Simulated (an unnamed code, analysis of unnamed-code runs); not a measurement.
## Migration in BaPdF4 (I4/mcm): V_F hop (3.1 Å), charge +1

Wanted: path and barrier of a jump of F in BaPdF4 (I4/mcm) at charge +1. The case: V_F hop (3.1 Å), in a cell of 48 host atoms with 1 F taken out.

Main program and level: unnamed code; plane-wave PAW DFT, r2SCAN; nudged elastic band between two relaxed defect structures at fixed charge in a uniform background.

**1. Starting point**

The cell holds 47 atoms: 8 Ba, 8 Pd and 31 F. Its edges and angles: a = 8.742 Å, b = 8.742 Å, c = 10.879 Å, α = 90.0°, β = 90.0°, γ = 90.0°. It derives from BaPdF4 (space group I4/mcm). Nearest the centre at fractional (0.500, 0.750, 0.250): F20 at 1.54 Å, Ba3 at 2.19 Å, Ba8 at 2.19 Å, F37 at 2.92 Å, F41 at 2.92 Å, F47 at 2.92 Å, F31 at 2.92 Å, Pd14 at 3.49 Å. The cell carries charge +1.

The cell's shortest repeat is 8.7 Å.

**2. Relaxation of the start point, charge +1**

The ends come first: from an unrelaxed start the top is counted from too high an energy, and the barrier comes out too low. Small random displacements break the symmetry of the ideal sites, so that the defect can distort if it gains by it. The charge of +1 is set by the electron count, and a uniform background keeps the cell neutral.

File qp1.start/input.yaml:

```yaml
crystal:
  lattice:
    - [6.18121815, 6.18121815, 0.0]
    - [-6.18121815, 6.18121815, 0.0]
    - [0.0, 0.0, 10.87948385]
  atoms:
    - { symbol: Ba, position: [0.0, 0.0, 0.75] }
    - { symbol: Ba, position: [0.0, 0.5, 0.25] }
    - { symbol: Ba, position: [0.5, 0.0, 0.25] }
    - { symbol: Ba, position: [0.5, 0.5, 0.75] }
    - { symbol: Ba, position: [0.0, 0.0, 0.25] }
    - { symbol: Ba, position: [0.0, 0.5, 0.75] }
    - { symbol: Ba, position: [0.5, 0.0, 0.75] }
    - { symbol: Ba, position: [0.5, 0.5, 0.25] }
    - { symbol: Pd, position: [0.25, 0.25, 0.5] }
    - { symbol: Pd, position: [0.25, 0.75, 0.0] }
    - { symbol: Pd, position: [0.75, 0.25, 0.0] }
    - { symbol: Pd, position: [0.75, 0.75, 0.5] }
    - { symbol: Pd, position: [0.25, 0.25, 0.0] }
    - { symbol: Pd, position: [0.25, 0.75, 0.5] }
    - { symbol: Pd, position: [0.75, 0.25, 0.5] }
    - { symbol: Pd, position: [0.75, 0.75, 0.0] }
    - { symbol: F, position: [0.0887894, 0.25, 0.12791229] }
    - { symbol: F, position: [0.0887894, 0.75, 0.62791229] }
    - { symbol: F, position: [0.5887894, 0.25, 0.62791229] }
    - { symbol: F, position: [0.5887894, 0.75, 0.12791229] }
    - { symbol: F, position: [0.0887894, 0.25, 0.87208771] }
    - { symbol: F, position: [0.0887894, 0.75, 0.37208771] }
    - { symbol: F, position: [0.5887894, 0.25, 0.37208771] }
    - { symbol: F, position: [0.5887894, 0.75, 0.87208771] }
    - { symbol: F, position: [0.4112106, 0.25, 0.87208771] }
    - { symbol: F, position: [0.9112106, 0.25, 0.37208771] }
    - { symbol: F, position: [0.9112106, 0.75, 0.87208771] }
    - { symbol: F, position: [0.25, 0.4112106, 0.37208771] }
    - { symbol: F, position: [0.25, 0.9112106, 0.87208771] }
    - { symbol: F, position: [0.75, 0.4112106, 0.87208771] }
    - { symbol: F, position: [0.75, 0.9112106, 0.37208771] }
    - { symbol: F, position: [0.4112106, 0.25, 0.12791229] }
    - { symbol: F, position: [0.4112106, 0.75, 0.62791229] }
    - { symbol: F, position: [0.9112106, 0.25, 0.62791229] }
    - { symbol: F, position: [0.9112106, 0.75, 0.12791229] }
    - { symbol: F, position: [0.25, 0.4112106, 0.62791229] }
    - { symbol: F, position: [0.25, 0.9112106, 0.12791229] }
    - { symbol: F, position: [0.75, 0.4112106, 0.12791229] }
    - { symbol: F, position: [0.75, 0.9112106, 0.62791229] }
    - { symbol: F, position: [0.25, 0.0887894, 0.62791229] }
    - { symbol: F, position: [0.25, 0.5887894, 0.12791229] }
    - { symbol: F, position: [0.75, 0.0887894, 0.12791229] }
    - { symbol: F, position: [0.75, 0.5887894, 0.62791229] }
    - { symbol: F, position: [0.25, 0.0887894, 0.37208771] }
    - { symbol: F, position: [0.25, 0.5887894, 0.87208771] }
    - { symbol: F, position: [0.75, 0.0887894, 0.87208771] }
    - { symbol: F, position: [0.75, 0.5887894, 0.37208771] }
total_charge: 1
basis:
  ecutwfc: 500
  xc_grid: 2
hamiltonian:
  xc: r2scan
kpoints:
  mp_grid: { grid: [1, 1, 1] }
scf:
  occupations: { method: fixed }
  max_iter: 150
output:
  forces: true
relax:
  f_tol: 0.02
  max_steps: 70
  random_displacement: { amplitude: 0.03, seed: 6237 }
```

The run is started by

```bash
$ dft run input.yaml --threads 4 --pin off --max-ram 7536MiB --backend cpu --events-out ev --progress --plain --runs-dir out
```

Numbers of over 12 decimals in the logs are rounded to 6 here.

Log:

```text
[... repeated set-up lines and file paths are left out, and long positions are rounded to six places ...]
The last accepted step is kept in <dir> (removed where the run ends without a failure and the disk answers)
Engine: dft, x86_64-unknown-linux-gnu
Pseudopotentials: kind: paw
Pseudopotential: Ba, paw, valence charge 10, recommended cutoff 500 eV (meta_gga), Ba.paw
Pseudopotential: Pd, paw, valence charge 18, recommended cutoff 500 eV (meta_gga), Pd.paw
Pseudopotential: F, paw, valence charge 7, recommended cutoff 500 eV (meta_gga), F.paw
Functional definition: r2SCAN
  parameter k0 = 0.174
  parameter k1 = 0.065
  parameter a1 = 4.9479
  exchange = r2scan_x(k0 = k0, k1 = k1, a1 = a1)
  correlation = r2scan_c
Crystal: 47 atoms, lattice volume = 831.355 Å³
Basis set: ecut = 500 eV, 21055 PW (Γ), exchange–correlation on 128×128×160 points (8 copies of the dense FFT grid, shifted against one another)
Bands: 267, of which v1, the nominal top of the filled ones, is band 220 counted from 1 (219 counted from 0)
Symmetry: 1 space group operations
k-points: 1
Non-local potential: Ba, projectors of the file, l = 0: 3, l = 1: 2, l = 2: 2, l = 3: 2
Non-local potential: Pd, projectors of the file, l = 0: 2, l = 1: 2, l = 2: 2, l = 3: 1
Non-local potential: F, projectors of the file, l = 0: 2, l = 1: 2, l = 2: 1
PAW form: soft (Blöchl's): semilocal exchange-correlation on the pseudo side does not see the compensation charge
PAW frozen core: Ba, regenerated for the run's functional (the file was generated under x = pbe(κ = 0.804, μ = 0.219515), c = pbe(β = 0.066725))
PAW frozen core: Pd, regenerated for the run's functional (the file was generated under x = pbe(κ = 0.804, μ = 0.219515), c = pbe(β = 0.066725))
PAW frozen core: F, regenerated for the run's functional (the file was generated under x = pbe(κ = 0.804, μ = 0.219515), c = pbe(β = 0.066725))
PAW one-centre angular grid: Ba, 302 points (default); XC on 160 Gauss nodes
PAW one-centre angular grid: Pd, 590 points (default); XC on 160 Gauss nodes
PAW one-centre angular grid: F, 302 points (default); XC on 160 Gauss nodes
Initial density: superposition of atomic densities (neutral atoms scaled as one to the charged cell's electrons: chi_scale 0, normalization atom), corrected by the library's trained network
Initial wavefunctions: pseudopotential atomic-orbital guess
Functional: x = r2scan, c = r2scan; τ floored in thin density (d = 2e-4 eV/Å³)
SCF iter   1: F=—  HF=-128750.718915 eV  |F-HF|=—  |Δ(HF+E_count)|=         —  Δρ=1.97e-2  dr2=3.48e0  dr2_τ=1.97e0  ethr=1.77e-3  ⟨swp⟩=4.0  Hψ=835  notcnv=0  defer=44
preconditioner: auto → Resta (q_TF=auto, 2.454 Å⁻¹)  ε∞=3.7  [insulator: Δε(μ)=1.036 eV  Ē_g=15.188 eV  n_scr=220 (ndim 8)  ℏωp=25.0 eV  f_vac=0.140  ε∞_Penn≈3.7]
SCF iter   2: F=—  HF=-128750.721696 eV  |F-HF|=—  |Δ(HF+E_count)|=   2.78e-3  Δρ=7.25e-3  dr2=4.26e-1  dr2_τ=6.78e-2  ethr=7.90e-4  ⟨swp⟩=3.0  Hψ=406  notcnv=0  defer=39
SCF iter   3: F=—  HF=-128750.684303 eV  |F-HF|=—  |Δ(HF+E_count)|=   3.74e-2  Δρ=1.02e-2  dr2=1.30e0  dr2_τ=5.00e-2  ethr=9.69e-5  ⟨swp⟩=3.0  Hψ=517  notcnv=0  defer=45  recentre
SCF iter   4: F=—  HF=-128750.770416 eV  |F-HF|=—  |Δ(HF+E_count)|=   8.61e-2  Δρ=6.02e-3  dr2=5.67e-1  dr2_τ=3.00e-2  ethr=9.69e-5  ⟨swp⟩=3.0  Hψ=443  notcnv=0  defer=44
SCF iter   5: F=—  HF=-128750.706315 eV  |F-HF|=—  |Δ(HF+E_count)|=   6.41e-2  Δρ=3.94e-3  dr2=2.78e-1  dr2_τ=7.63e-3  ethr=9.69e-5  ⟨swp⟩=2.0  Hψ=328  notcnv=0  defer=43
SCF iter   6: F=—  HF=-128750.672502 eV  |F-HF|=—  |Δ(HF+E_count)|=   3.38e-2  Δρ=2.43e-3  dr2=1.07e-1  dr2_τ=2.83e-3  ethr=6.31e-5  ⟨swp⟩=2.0  Hψ=231  notcnv=0  defer=42
SCF iter   7: F=—  HF=-128750.663093 eV  |F-HF|=—  |Δ(HF+E_count)|=   9.41e-3  Δρ=1.17e-3  dr2=1.78e-2  dr2_τ=4.94e-4  ethr=2.42e-5  ⟨swp⟩=2.0  Hψ=296  notcnv=0  defer=42
SCF iter   8: F=—  HF=-128750.665125 eV  |F-HF|=—  |Δ(HF+E_count)|=   2.03e-3  Δρ=1.59e-3  dr2=3.92e-2  dr2_τ=1.37e-3  ethr=4.05e-6  ⟨swp⟩=2.0  Hψ=356  notcnv=0  defer=44
SCF iter   9: F=—  HF=-128750.663152 eV  |F-HF|=—  |Δ(HF+E_count)|=   1.97e-3  Δρ=8.84e-4  dr2=1.27e-2  dr2_τ=1.32e-4  ethr=4.05e-6  ⟨swp⟩=2.0  Hψ=240  notcnv=0  defer=43
SCF iter  10: F=—  HF=-128750.662703 eV  |F-HF|=—  |Δ(HF+E_count)|=   4.49e-4  Δρ=3.37e-4  dr2=1.58e-3  dr2_τ=7.48e-5  ethr=2.89e-6  ⟨swp⟩=1.0  Hψ=229  notcnv=0  defer=39
SCF iter  11: F=—  HF=-128750.663879 eV  |F-HF|=—  |Δ(HF+E_count)|=   1.18e-3  Δρ=1.06e-4  dr2=1.27e-4  dr2_τ=1.38e-5  ethr=3.58e-7  ⟨swp⟩=2.0  Hψ=238  notcnv=0  defer=38
SCF iter  12: F=—  HF=-128750.663877 eV  |F-HF|=—  |Δ(HF+E_count)|=   1.65e-6  Δρ=1.11e-4  dr2=1.92e-4  dr2_τ=5.30e-6  ethr=2.88e-8  ⟨swp⟩=2.0  Hψ=250  notcnv=0  defer=38
SCF iter  13: F=-128750.663865 eV  HF=-128750.663872 eV  |F-HF|=7.04e-6  |Δ(HF+E_count)|=   5.65e-6  Δρ=2.44e-5  dr2=9.05e-6  dr2_τ=1.22e-6  ethr=2.27e-9  ⟨swp⟩=4.0  Hψ=940  notcnv=0
SCF 1 converged in 13 iterations: F = -128750.663865 eV  dr2 = 9.05e-6
  greatest PAW one-centre occupation: 1.003 electrons in one spin orbital (limit 2), on the Pd atom at site 13 (counted from 0), in its partial waves of l = 0
relax step   1: F+E_penalty+E_count = -128750.66386452 eV  Δ(F+E_penalty+E_count) = +0.000e0 eV  max|allowed force component| = 1.097e0 eV/Å  Δτ_max = 0.0000 Å  (13 SCF iters, dr2 threshold 1.00e-5 eV, accepted)
[... the SCF cycles and remarks between the steps are left out from here to the last step ...]
relax step   2: F+E_penalty+E_count = -128750.97513674 eV  Δ(F+E_penalty+E_count) = -3.113e-1 eV  max|allowed force component| = 6.286e-1 eV/Å  Δτ_max = 0.1949 Å  (7 SCF iters, dr2 threshold 7.52e-5 eV, accepted)
relax step   3: F+E_penalty+E_count = -128750.72597285 eV  Δ(F+E_penalty+E_count) = +2.492e-1 eV  max|allowed force component| = 2.714e0 eV/Å  Δτ_max = 0.2000 Å  (8 SCF iters, dr2 threshold 2.47e-5 eV, rejected (line search))
relax step   4: F+E_penalty+E_count = -128751.13383527 eV  Δ(F+E_penalty+E_count) = -1.587e-1 eV  max|allowed force component| = 1.266e-1 eV/Å  Δτ_max = 0.1000 Å  (12 SCF iters, accepted)
relax step   5: F+E_penalty+E_count = -128751.14088742 eV  Δ(F+E_penalty+E_count) = -7.052e-3 eV  max|allowed force component| = 1.100e-1 eV/Å  Δτ_max = 0.0890 Å  (9 SCF iters, dr2 threshold 1.00e-6 eV, accepted)
relax step   6: F+E_penalty+E_count = -128751.14906966 eV  Δ(F+E_penalty+E_count) = -8.182e-3 eV  max|allowed force component| = 2.162e-2 eV/Å  Δτ_max = 0.0396 Å  (8 SCF iters, dr2 threshold 7.56e-7 eV, accepted)
SCF iter   1: F=—  HF=-128751.134530 eV  |F-HF|=—  |Δ(HF+E_count)|=         —  Δρ=1.38e-3  dr2=3.97e-3  dr2_τ=4.80e-2  ethr=1.09e-5  ⟨swp⟩=4.0  Hψ=523  notcnv=0  defer=45
SCF iter   2: F=—  HF=-128751.148123 eV  |F-HF|=—  |Δ(HF+E_count)|=   1.36e-2  Δρ=6.18e-4  dr2=6.45e-4  dr2_τ=9.98e-5  ethr=9.01e-7  ⟨swp⟩=2.0  Hψ=516  notcnv=0  defer=45
SCF iter   3: F=—  HF=-128751.148380 eV  |F-HF|=—  |Δ(HF+E_count)|=   2.57e-4  Δρ=1.61e-4  dr2=7.83e-5  dr2_τ=1.23e-5  ethr=1.47e-7  ⟨swp⟩=2.0  Hψ=449  notcnv=0  defer=39
SCF iter   4: F=—  HF=-128751.149651 eV  |F-HF|=—  |Δ(HF+E_count)|=   1.27e-3  Δρ=5.66e-5  dr2=1.53e-5  dr2_τ=1.96e-6  ethr=1.78e-8  ⟨swp⟩=2.0  Hψ=443  notcnv=0  defer=39
SCF iter   5: F=—  HF=-128751.149652 eV  |F-HF|=—  |Δ(HF+E_count)|=   1.26e-6  Δρ=1.51e-5  dr2=1.58e-6  dr2_τ=1.91e-7  ethr=3.47e-9  ⟨swp⟩=2.0  Hψ=444  notcnv=0  defer=39
SCF iter   6: F=—  HF=-128751.149652 eV  |F-HF|=—  |Δ(HF+E_count)|=   2.41e-7  Δρ=8.13e-6  dr2=5.18e-7  dr2_τ=4.55e-8  ethr=3.59e-10  ⟨swp⟩=2.0  Hψ=448  notcnv=0  defer=39
SCF iter   7: F=-128751.149652 eV  HF=-128751.149652 eV  |F-HF|=3.09e-9  |Δ(HF+E_count)|=   5.52e-8  Δρ=3.28e-6  dr2=9.59e-8  dr2_τ=8.44e-9  ethr=2.27e-11  ⟨swp⟩=3.0  Hψ=1016  notcnv=0
SCF 7 converged in 7 iterations: F = -128751.149652 eV  dr2 = 9.59e-8
relax step   7: F+E_penalty+E_count = -128751.14965240 eV  Δ(F+E_penalty+E_count) = -5.827e-4 eV  max|allowed force component| = 1.597e-2 eV/Å  Δτ_max = 0.0145 Å  (7 SCF iters, accepted)
SCF converged after 7 iterations
the last check of whether an eigenvalue changes by more than its tolerance under the output density was not made (final_scf_spared)
Free energy (F): -128751.149652 eV
Harris-Foulkes:  -128751.149652 eV  (|F-HF|=3.09e-9)
Internal energy: -128751.149652 eV  (E = F + TS)
E sigma→0 (E₀):  -128751.149652 eV
Fermi energy:    5.412192 eV
--- Per-component energies (eV) ---
  E_band       = -4687.144143
  E_kinetic    = 11870.695228
  E_local      = -48666.017193  (includes V_loc(G=0)·N_el)
  E_nonlocal   = 4457.210111
  E_hartree    = 19499.240937
  E_xc         = -4977.192130
  E_vxc        = -6610.877631  (∫ρ·V_xc dr)
  E_paw        = -78471.328574  (= ΣΔE_a)
  E_vpaw       = -5192.502504  (= ΣTr[D̂ρ^β])
  E_aug_tail   = 0.033604  (compensation charges beyond the density's cutoff)
  E_vtau       = 455.835349  (kinetic-family band-sum trace: ∫τ·v_τ [+ j·A + Jᵃ·Aᵃ] dr)
  E_ewald      = -32459.765135
  E_core_change = -4.026503  (= ΣΔE_core)
  E_smearing   = -0.000000  (= −TS)
  E_closure    = 0.000000  (closes the sum)
  E_deformation_potential = 13.544036  (in the stress; not in F)
  Σ components = -128751.149652   (vs F -128751.149652, Δ=0.00e0)
--- Forces (eV/Å), atoms counted from 1 ---
  atom   1  Ba    -0.00252966     0.00175924     0.00255626
  atom   2  Ba    -0.00092607    -0.00198039     0.00150185
  atom   3  Ba    -0.00506344    -0.00493771    -0.00509410
  [... 4 atoms left out ...]
  atom   8  Ba    -0.00529924    -0.00601993    -0.00892453
  [... 1 atom left out ...]
  atom  10  Pd     0.00099681    -0.00217213     0.00915835
  [... 1 atom left out ...]
  atom  12  Pd     0.00673272     0.00977479    -0.00383872
  [... 1 atom left out ...]
  atom  14  Pd    -0.00162843     0.00086400    -0.00614642
  [... 5 atoms left out ...]
  atom  20  F     -0.00334599    -0.00234320     0.00756197
  [... 10 atoms left out ...]
  atom  31  F      0.00253161    -0.00307048     0.00577542
  [... 5 atoms left out ...]
  atom  37  F      0.00064106     0.00252574    -0.00420747
  [... 3 atoms left out ...]
  atom  41  F      0.00172793     0.00103203    -0.00394609
  [... 5 atoms left out ...]
  atom  47  F     -0.00336580     0.00207933     0.00594741
  max |Σ_I F_I| component: 2.29e-3 eV/Å
--- Relaxed structure (7 steps of the walk, 6 accepted, 0 SCFs on fresh bases) ---
  F+E_penalty+E_count = -128751.14965240 eV   max|allowed force component| = 1.597e-2 eV/Å
  atoms:
    - { symbol: Ba, position: [-0.004011, 0.000317, 0.752285] }
    - { symbol: Ba, position: [0.003649, 0.497957, 0.250466] }
    - { symbol: Ba, position: [0.509745, 0.009958, 0.238968] }
    [... 4 atoms left out ...]
    - { symbol: Ba, position: [0.509788, 0.489749, 0.239296] }
    [... 1 atom left out ...]
    - { symbol: Pd, position: [0.251276, 0.749751, 0.003589] }
    [... 1 atom left out ...]
    - { symbol: Pd, position: [0.744126, 0.749839, 0.497956] }
    [... 1 atom left out ...]
    - { symbol: Pd, position: [0.245376, 0.750065, 0.503315] }
    [... 5 atoms left out ...]
    - { symbol: F, position: [0.588631, 0.749770, 0.134133] }
    [... 10 atoms left out ...]
    - { symbol: F, position: [0.745798, 0.909836, 0.369744] }
    [... 5 atoms left out ...]
    - { symbol: F, position: [0.257020, 0.908229, 0.134335] }
    [... 3 atoms left out ...]
    - { symbol: F, position: [0.257116, 0.591376, 0.134429] }
    [... 5 atoms left out ...]
    - { symbol: F, position: [0.745985, 0.589770, 0.369821] }
```

Wall time 39 s (4 threads of Intel Xeon Platinum 8488C (Sapphire Rapids), shared host); peak memory 1.4 GiB; 2.4 min of CPU time.

The steps of the relaxation:

```
step  energy less that of the first step (eV)  largest force component (eV/Å)
   1                                   0.0000                          1.0972
   2                                  -0.3113                          0.6286
   3                                  -0.0621                          2.7142
   4                                  -0.4700                          0.1266
   5                                  -0.4770                          0.1100
   6                                  -0.4852                          0.0216
   7                                  -0.4858                          0.0160
```

Relaxation step 3 was tried and not accepted.

The atoms that moved most (Å, from the sites as typed, ahead of the random displacement, the mean shift of all atoms taken out):

```csv
atom,dx,dy,dz,length
Ba3,-0.004,0.121,-0.119,0.170
Ba8,0.121,-0.003,-0.115,0.167
F18,-0.100,-0.103,-0.058,0.155
F44,0.130,0.048,0.029,0.142
F28,0.050,0.128,0.030,0.140
F33,-0.073,-0.071,0.038,0.109
F32,0.034,0.036,-0.084,0.098
F41,0.025,0.060,0.072,0.097
```

Neighbours of F20 at the end:

| atom | distance (Å) |
| --- | --- |
| Pd16 | 1.995 |
| Ba3 | 2.636 |
| Ba8 | 2.636 |
| F24 | 2.804 |
| F35 | 2.821 |
| F41 | 3.212 |
| F37 | 3.213 |
| F31 | 3.227 |
| F47 | 3.229 |
| Pd10 | 3.273 |

This step gave:

```
free energy                                                                                       : -128751.1497 eV
r.m.s. move of the farther half of the atoms                                                      : 0.05429 Å
largest move from the ideal geometry of this structure, a common shift of the far atoms taken out : 0.1719 Å
```

The relaxation gained 0.486 eV and ended with a largest force component of 0.016 eV/Å.

[end of part 1 of 4]

[Logs are printed without paths, hosts, clocks, repeated set-up lines and the standing remarks that a program may print on its own settings, such as how far it seeks lower states.]

[Hosts, paths, dates, database ids (printed as entryN), source tags and the programs' standing remarks are cut or masked in the printed files.]
